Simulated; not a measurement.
# From HSE06 to G0W0: HfNCl (layers cut from the bulk crystal), part 2 of 2

How far does one-shot GW move the HSE06 gap of HfNCl (layers cut from the bulk crystal)?

HSE06, then G0W0 on it, plane waves, PAW. Known limits of the many-body steps: finite bands, screening cutoff and k mesh; no spin-orbit coupling in G0W0; screening cutoff under 40 eV.

So far. Step 2 (The starting point: HSE06): Over mesh and listed points the gap is 3.378 eV, from k = Γ to k = (0.333, 0.333, 0.000). The least direct gap found is 3.644 eV, at k = (0.333, 0.333, 0.000).

In doubt: masses and optical values from hybrid runs of this build are listed as unsure (step 3), which bears on the screening that GW takes from such a start.

### 3. The quasiparticle correction

G0W0 replaces the xc potential by a self-energy built once from the orbitals of the start. Levels are corrected in the window of bands that the input names, at points of the mesh.

This step: G0W0 on HSE06, plane waves, PAW; PAW set soft_1.

The input, input.yaml:

```yaml
crystal:
  lattice:
    - [3.5745666342, 0.0, 0.0]
    - [-1.7872833171, 3.0956655128, 0.0]
    - [0.0, 0.0, 35.7]
  atoms:
    - { symbol: Cl, position: [0.6085988833, 0.3914011167, 0.4126051116] }
    - { symbol: Hf, position: [0.9419322167, 0.0580677833, 0.4633982481] }
    - { symbol: "N", position: [0.27526555, 0.72473445, 0.4759285467] }
    - { symbol: "N", position: [0.9419322167, 0.0580677833, 0.5240714533] }
    - { symbol: Hf, position: [0.27526555, 0.72473445, 0.5366017519] }
    - { symbol: Cl, position: [0.6085988833, 0.3914011167, 0.5873948884] }
  periodic: [true, true, false]
kpoints:
  mp_grid: { grid: [6, 6, 1] }
hamiltonian:
  xc: hse06
  pseudopotentials: { kind: paw, paw: { folder: soft_1 } }
scf:
  occupations: { method: fixed }
gw:
  n_empty_bands: 218
  ecut_chi: 39.0
  qp_bands: [v2, c2]
  qp_kpoints: band_edges
  screening: { model: contour_deformation }
```

The run is started by

```sh
dft run input.yaml --threads 4 --pin off --max-ram 17510MiB --backend cpu --events-out ev --progress --plain --runs-dir out
```

Numbers of over 12 decimals in the logs are rounded to 6 here.

The log of the run:

```text
[...]
Crystal: 6 atoms, lattice volume = 395.044 Å³
Basis set: ecut = 420 eV, 7613 PW (Γ)
Bands: 46, of which v1, the nominal top of the filled ones, is band 38 counted from 1 (37 counted from 0)
Symmetry: 12 space group operations
[...]
k-points: 7 of 36
[...]
SCF iter   8: F=-34382.339293 eV  HF=-34382.339482 eV  |F-HF|=1.89e-4  |Δ(HF+E_count)|=   2.68e-4  Δρ=1.73e-4  dr2=2.19e-4  ethr=1.87e-6  ⟨swp⟩=3.0  Hψ=744  notcnv=0
SCF 1 stopped early in 8 iterations: F = -34382.339293 eV  dr2 = 2.19e-4
[...]
Frozen-core exchange: fock
SCF iter   1: F=—  HF=-34384.580109 eV  |F-HF|=—  |Δ(HF+E_count)|=         —  Δρ=3.93e-3  dr2=6.45e-2  ethr=2.88e-6  ⟨swp⟩=11.0  Hψ=1839  notcnv=0
[...]
SCF iter   7: F=-34384.504620 eV  HF=-34384.504621 eV  |F-HF|=7.17e-7  |Δ(HF+E_count)|=   3.68e-5  Δρ=1.13e-5  dr2=2.41e-6  ethr=1.07e-8  ⟨swp⟩=4.3  Hψ=1130  notcnv=0
SCF 2 stopped early in 7 iterations: F = -34384.504620 eV  dr2 = 2.41e-6
[...]
hybrid outer 1: dexx = +3.254e-2 eV, tail = 1.74e-3 eV
[...]
Frozen-core exchange: fock
SCF iter   1: F=—  HF=-34384.503736 eV  |F-HF|=—  |Δ(HF+E_count)|=         —  Δρ=4.77e-5  dr2=6.70e-6  ethr=1.14e-5  ⟨swp⟩=2.0  Hψ=714  notcnv=0
[...]
SCF iter   4: F=-34384.503743 eV  HF=-34384.503743 eV  |F-HF|=5.11e-8  |Δ(HF+E_count)|=   5.75e-7  Δρ=3.56e-6  dr2=5.55e-8  ethr=1.35e-10  ⟨swp⟩=6.0  Hψ=1105  notcnv=0  defer=2
SCF 3 converged in 4 iterations: F = -34384.503743 eV  dr2 = 5.55e-8
[...]
NSCF: frozen V_eff on 7 k-points
Exchange-term sweep: 0 of 7 (spin, k) points
Exchange-term sweep: 1 of 7 (spin, k) points
Exchange-term sweep: 2 of 7 (spin, k) points
Exchange-term sweep: 3 of 7 (spin, k) points
Exchange-term sweep: 4 of 7 (spin, k) points
Exchange-term sweep: 5 of 7 (spin, k) points
Exchange-term sweep: 6 of 7 (spin, k) points
Exchange-term sweep: 7 of 7 (spin, k) points
G₀W₀ screening: q 1/7
[... further progress lines ...]
[...]
Free energy (F): -34384.503743 eV
Frozen-core exchange: fock
[...]
Internal energy: -34384.503743 eV  (E = F + TS)
E sigma→0 (E₀):  -34384.503743 eV
Fermi energy:    -7.437023 eV
[...]
--- Band table (eV; the first three rows and the last of 7) ---
  k-point 0: bands = [... 34 lower, -8.9284, -8.8985, -8.8985, -7.4370, -2.7100, -2.7100, -2.4426]
  k-point 1: bands = [... 34 lower, -9.2987, -9.2888, -8.9214, -7.6108, -2.5886, -2.5338, -2.0268]
  k-point 2: bands = [... 34 lower, -9.5987, -9.1019, -8.7067, -8.0366, -2.2318, -2.1498, -1.5917]
  k-point 6: bands = [... 34 lower, -9.8979, -8.9084, -8.9084, -7.7026, -4.0589, -2.7176, -0.7910]
  the weakly bound empty levels are not read free of the cell's end (exact_exchange)
  guard bands above this table: 5 of the run's 46 bands. The solve was not asked for them (output.publish_guard_bands: true or output.eigenvalues: true publishes all)
--- G₀W₀: contour deformation, 6 samples at zero and on the imaginary axis and 2 off it, 36 q-points, 218 empty bands' worth ---
  eigenvalues of the whole cell's RPA ε∞ on this k-mesh (on a slab, of 1 + 4πα/V) = 1.1832, 1.9047, 1.9047; static W/v taken at q = 0 is 0.659909
  bands read: the sum over 256 bands ends inside a degenerate multiplet in 1 slot, whose members it reads at an even weight; the widest, k=0: bands 256 to 257 (counted from 1) at 1/2 each
  gw.qp_kpoints: band_edges: 6 of 7 stored k-points solved, in 1 pass; an edge of the gap read off the rows below is read off those points alone
    valence top: of the k-points left out ik 4 came nearest to being solved in a further pass, in band 38 (counted from 1, as in the quasiparticle table): it holds the edge there only if its correction is more favourable than any solved in that band by at least 0.365 eV; those differ by 0.181 eV
    conduction bottom: of the k-points left out ik 4 came nearest to being solved in a further pass, in band 39 (counted from 1, as in the quasiparticle table): it holds the edge there only if its correction is more favourable than any solved in that band by at least 1.467 eV; those differ by 0.058 eV
    ik  band        ε_KS         Σx   Σc(E_QP)       V_xc       Z   E_QP_lin       E_QP  E_QP is
     0    37     -8.8985   -21.7237     2.8633   -18.6319  0.8156    -9.1275    -9.1270  root
     0    38     -7.4370   -21.0829     2.7380   -18.6323  0.8150    -7.1502    -7.1495  root
     0    39     -2.7100   -10.6481    -3.9484   -15.6935  0.8320    -1.6014    -1.6131  root
     0    40     -2.7100   -10.6481    -3.9484   -15.6935  0.8320    -1.6014    -1.6131  root
     1    37     -8.9214   -21.5972     2.8899   -18.5852  0.8132    -9.0436    -9.0434  root
     1    38     -7.6108   -21.2951     2.7720   -18.7760  0.8140    -7.3584    -7.3579  root
     1    39     -2.5886   -10.5056    -3.6927   -15.2822  0.8346    -1.4938    -1.5047  root
     1    40     -2.5338   -11.0284    -3.8987   -16.0497  0.8307    -1.3989    -1.4113  root
     2    37     -8.7067   -21.8936     3.0627   -19.0934  0.8072    -8.4448    -8.4442  root
     2    38     -8.0366   -21.4509     2.9253   -18.7712  0.8107    -7.7915    -7.7910  root
     2    39     -2.2318   -10.6951    -3.5970   -15.4223  0.8306    -1.0893    -1.1016  root
     2    40     -2.1498   -11.4399    -3.9162   -16.5128  0.8274    -0.9790    -0.9930  root
     3    37     -8.1965   -22.3903     3.1347   -19.6857  0.8079    -7.7680    -7.7664  root
     3    38     -8.0807   -21.7796     3.0569   -19.0206  0.8089    -7.7835    -7.7827  root
     3    39     -2.7290   -10.1419    -3.5257   -14.7401  0.8338    -1.6463    -1.6565  root
     3    40     -1.8423   -11.5546    -4.0715   -16.7848  0.8227    -0.6682    -0.6836  root
     5    37     -8.4123   -21.6403     3.0465   -18.8704  0.8073    -8.1363    -8.1356  root
     5    38     -7.9833   -22.2131     3.0925   -19.5041  0.8098    -7.6011    -7.5999  root
     5    39     -3.3186   -10.9300    -3.3956   -15.4363  0.8351    -2.1976    -2.2079  root
     5    40     -2.1043   -10.9492    -3.7964   -15.8509  0.8294    -0.9865    -0.9990  root
     6    37     -8.9084   -21.5873     3.1314   -18.6829  0.8033    -8.6820    -8.6815  root
     6    38     -7.7026   -22.3239     3.1126   -19.6381  0.8116    -7.2772    -7.2757  root
     6    39     -4.0589   -11.2000    -3.1658   -15.4655  0.8388    -2.9501    -2.9592  root
     6    40     -2.7176   -10.7416    -3.7441   -15.5568  0.8338    -1.6357    -1.6465  root
```

Wall time 5.9 min (4 threads of Arm Neoverse V2, shared host); peak memory 9.4 GiB.

Numbers from this step:

| Item | Value |
| --- | --- |
| bands summed | 256 |
| plane waves in the screening matrix | 211 |
| q-points in the mesh | 36 |
| G0W0 gap over the corrected points | 4.190 eV |
| k of the valence top | 0, 0, 0 |
| k of the conduction bottom | 0.3333, 0.3333, 0 |
| starting gap on the mesh | 3.378 eV |
| Z at the valence top | 0.8150 |
| Z at the conduction bottom | 0.8388 |
| least direct G0W0 gap over the corrected points | 4.317 eV |

Over 6 of 7 irreducible mesh points the G0W0 gap is 4.190 eV, from k = Γ to k = (0.333, 0.333, 0.000). The HSE06 gap of this run on the mesh is 3.378 eV. The two states that bound the G0W0 gap lie that far apart at the start, so the correction of the gap is 4.190 − 3.378 = +0.812 eV.

Labels follow the order of the start: v1 is the top filled band, c1 the lowest empty one; levels that stay degenerate share a row, the window can cut a multiplet, doubted levels are not marked in this list, bands outside the window were not corrected, and the list may be a part of the corrected levels. The levels before and after the correction (eV, zero at the valence-band top of each column):

|  | conduction bottom | valence top |
| --- | --- | --- |
| HSE06 | 3.38 | 0.00 |
| G0W0 | 4.19 | 0.00 |

|  | level | occupation | energy (eV) |
| --- | --- | --- | --- |
| HSE06 | Γ v2 | 2 | -1.461 |
| HSE06 | Γ v1 | 2 | 0.000 |
| HSE06 | Γ c1-c2 | 0 | 4.727 |
| HSE06 | (0.333 0.333 0) v2 | 2 | -1.471 |
| HSE06 | (0.333 0.333 0) v1 | 2 | -0.266 |
| HSE06 | (0.333 0.333 0) c1 | 0 | 3.378 |
| HSE06 | (0.333 0.333 0) c2 | 0 | 4.719 |
| G0W0 | Γ v2 | 2 | -1.977 |
| G0W0 | Γ v1 | 2 | 0.000 |
| G0W0 | Γ c1-c2 | 0 | 5.536 |
| G0W0 | (0.333 0.333 0) v2 | 2 | -1.532 |
| G0W0 | (0.333 0.333 0) v1 | 2 | -0.126 |
| G0W0 | (0.333 0.333 0) c1 | 0 | 4.190 |
| G0W0 | (0.333 0.333 0) c2 | 0 | 5.503 |

The parts of the quasiparticle energy for the two states that bound the G0W0 gap, in eV on the run's own scale (QP = start + Σx + Σc − Vxc, with Σc at the quasiparticle energy):

| edge | k | band | start | Σx | Σc | Vxc | Z | QP |
| --- | --- | --- | --- | --- | --- | --- | --- | --- |
| valence top | Γ | 38 | −7.437 | −21.083 | 2.738 | −18.632 | 0.815 | −7.149 |
| conduction bottom | (0.333, 0.333, 0.000) | 39 | −4.059 | −11.200 | −3.166 | −15.466 | 0.839 | −2.959 |

For a hybrid start, Vxc holds its share of exact exchange.

### 4. The runs together

Each gap is the least one over the points named; times are wall times on shared hosts, not benchmarks. A G0W0 time includes the run's own self-consistent start. Runs with listed points see these and the mesh alone, so an edge that moves elsewhere is missed.

```
     level   mesh       files, cutoff  bands summed, screening                          points  gap (eV)  valence top      conduction bottom  least direct gap (eV)     time
     HSE06  6×6×1  soft_1 PAW, 420 eV                        -          mesh and listed points     3.378            Γ  (0.333, 0.333, 0.000)                  3.644  1.9 min
G0W0@HSE06  6×6×1  soft_1 PAW, 420 eV               256, 39 eV  6 of 7 irreducible mesh points     4.190            Γ  (0.333, 0.333, 0.000)                  4.317  5.9 min
```

### 5. Outcome

```yaml
hse06_gap_over_mesh_and_listed_points: 3.378 eV, from k = Γ to k = (0.333, 0.333, 0.000)
g0w0_hse06_gap_over_6_of_7_irreducible_mesh_points: 4.190 eV, from k = Γ to k = (0.333, 0.333, 0.000)
gw_settings: 6×6×1 mesh, 218 empty bands, screening to 39 eV, PAW set soft_1 files
known_limits: finite bands, screening cutoff and k mesh; no spin-orbit coupling in G0W0; screening cutoff under 40 eV
```

What this shows: Over 6 of 7 irreducible mesh points the G0W0 gap is 4.190 eV, from k = Γ to k = (0.333, 0.333, 0.000). The HSE06 gap of this run on the mesh is 3.378 eV. The two states that bound the G0W0 gap lie that far apart at the start, so the correction of the gap is 4.190 − 3.378 = +0.812 eV. The valence state moves by −7.149 − (−7.437) = +0.288 eV and the conduction state by −2.959 − (−4.059) = +1.100 eV, on the run's own scale; how far single levels stand from their limit in bands is not shown. Both edges that HSE06 shows over mesh and listed points lie at k points where levels were corrected. Levels at other points were not corrected, so a lower G0W0 gap elsewhere in the zone is not ruled out. No second run with other bands and screening cutoff is shown, so the distance to the basis limit is not known. On another start, G0W0@PBE runs of this series (6×6×1 mesh, soft_1 PAW; not shown as steps) give 3.993 eV with 115 bands and 19.5 eV, 3.748 eV with 256 bands and 39 eV, 3.735 eV with 508 bands and 65 eV and 3.800 eV with 901 bands and 97.5 eV. G0W0 on other starts in this series, not shown as steps and not all at these settings: 3.748 eV on PBE (6×6×1, soft_1 PAW, 256 bands, 39 eV). Two runs of this series at another level, not shown as steps, test spin-orbit coupling. PBE+SOC against PBE: 2.354 − 2.369 = −0.015 eV. The runs also differ in mesh (6×6×1 and 9×9×1), so how much of this comes from spin-orbit coupling alone is not known. What spin-orbit coupling does to the G0W0 levels was not computed, so no sum with the G0W0 gap is formed. The G0W0 runs are scalar-relativistic. No pair of G0W0 runs that differ in the mesh alone is shown (6×6×1 is a supercell whose nearest images lie 21 Å apart), so the error from the mesh is not known here. G0W0 is shown with one set of atomic data (soft_1 PAW), so the error from the files is not known here. A screening cutoff under 40 eV is crude: G0W0@HSE06 with 256 bands at 39 eV.

[Paths, hosts, dates, memory and timing lines, banners, echoed tables and standing remarks are left out of the program output.]

[Logs are printed without paths, hosts, clocks, repeated set-up lines and the standing remarks that a program may print on its own settings, such as how far it seeks lower states.]

[Runs of the session that timed out or met a known fault of the program may be left out.]

[Cells called generated may have been cut or substituted from an entry of the Crystallography Open Database or the Materials Project.]

[Hosts, paths, dates, database ids (printed as entryN), source tags and the programs' standing remarks are cut or masked in the printed files.]
